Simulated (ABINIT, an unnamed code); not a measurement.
Planning a run of ABINIT 10.8.3 on K2Se (Fm-3m). The input:

```
acell 3*1.0 Angstrom
rprim 
  -0.000000000000 3.838000000000 3.838000000000
  3.838000000000 -0.000000000000 3.838000000000
  3.838000000000 3.838000000000 -0.000000000000
ntypat 2
znucl 19 34
natom 3
typat 1 1 2
xred 
  0.250000000000 0.250000000000 0.250000000000
  0.750000000000 0.750000000000 0.750000000000
  0.000000000000 0.000000000000 0.000000000000
pp_dirpath "pseudos"
pseudos "K.upf, Se.upf"
ecut 48
ngkpt 4 4 4
nshiftk 1
shiftk 0.11 0.21 0.31
kptopt 3
chksymbreak 0
iscf -2
irdden 1
istwfk *1
nband 36
nbdbuf 4
tolwfr 1e-09
nstep 60
prtvol 0
indata_prefix "in"
outdata_prefix "out"
tmpdata_prefix "tmp"
```

```sh
OMP_NUM_THREADS=1 mpirun -n 4 abinit run.abi > log
```

Question: Estimate wall time and host memory on 4 MPI ranks of Intel Xeon Platinum 8488C (Sapphire Rapids), shared host.

It took 2.6 min; on shared hardware allow 79 s to 5.3 min. Peak host memory was 0.82 GiB.

[Paths, hosts, dates, memory and timing lines, banners, echoed tables and standing remarks are left out of the program output.]

[Logs are printed without paths, hosts, clocks, repeated set-up lines and the standing remarks that a program may print on its own settings, such as how far it seeks lower states.]

[Runs of the session that timed out or met a known fault of the program may be left out.]

[Hosts, paths, dates, database ids (printed as entryN), source tags and the programs' standing remarks are cut or masked in the printed files.]

[G0W0 gaps are taken among the corrected bands and points alone; a level outside them can change the order at an edge.]

[Where the unnamed code stands beside ABINIT at settings called matched, ABINIT's density can come from a denser mesh and the files from another edition; pairs whose starting gaps differed by over 0.03 eV were left out, so agreement reads better than it is.]
